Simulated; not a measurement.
Rows from a G0W0 calculation on LiTaO3 (R3c) (G0W0 on LDA, plane waves, PAW; 4×4×4 mesh, 95 empty bands, screening to 54 eV), in eV. Spin-orbit coupling is left out.

| row | k | band | start | Σx | Σc at the solution | Vxc |
| --- | --- | --- | --- | --- | --- | --- |
| A | Γ | v3 | 6.941 | -25.907 | 4.675 | -21.148 |
| B | Γ | c3 | 11.443 | -13.940 | -4.207 | -19.805 |
| C | Γ | c1 | 11.090 | -13.632 | -4.285 | -19.595 |
| D | Γ | v1 | 7.294 | -25.947 | 4.862 | -20.975 |

Q: Work out each quasiparticle level and how far it moved.

The quasiparticle equation reads E = start + Σx + Σc(E) − Vxc.

```csv
row,E (eV),shift (eV)
A,6.857,−0.084
B,13.101,+1.658
C,12.768,+1.678
D,7.185,−0.109
```

Limits: not at the basis limit; no spin-orbit coupling.

Run time: 20 s on 1 × NVIDIA H100 80GB HBM3 (shared by up to 6 runs) with 3 threads of AMD EPYC 7R13 (Zen 3), shared host (G0W0, LDA, LiTaO3, 10 atoms, k-mesh 4×4×4, cutoff 420 eV, 95 empty bands, screening cutoff 54 eV, contour deformation).

[Paths, hosts, dates, memory and timing lines, banners, echoed tables and standing remarks are left out of the program output.]

[Logs are printed without paths, hosts, clocks, repeated set-up lines and the standing remarks that a program may print on its own settings, such as how far it seeks lower states.]

[Runs of the session that timed out or met a known fault of the program may be left out.]

[Cells called generated may have been cut or substituted from an entry of the Crystallography Open Database or the Materials Project.]

[Hosts, paths, dates, database ids (printed as entryN), source tags and the programs' standing remarks are cut or masked in the printed files.]
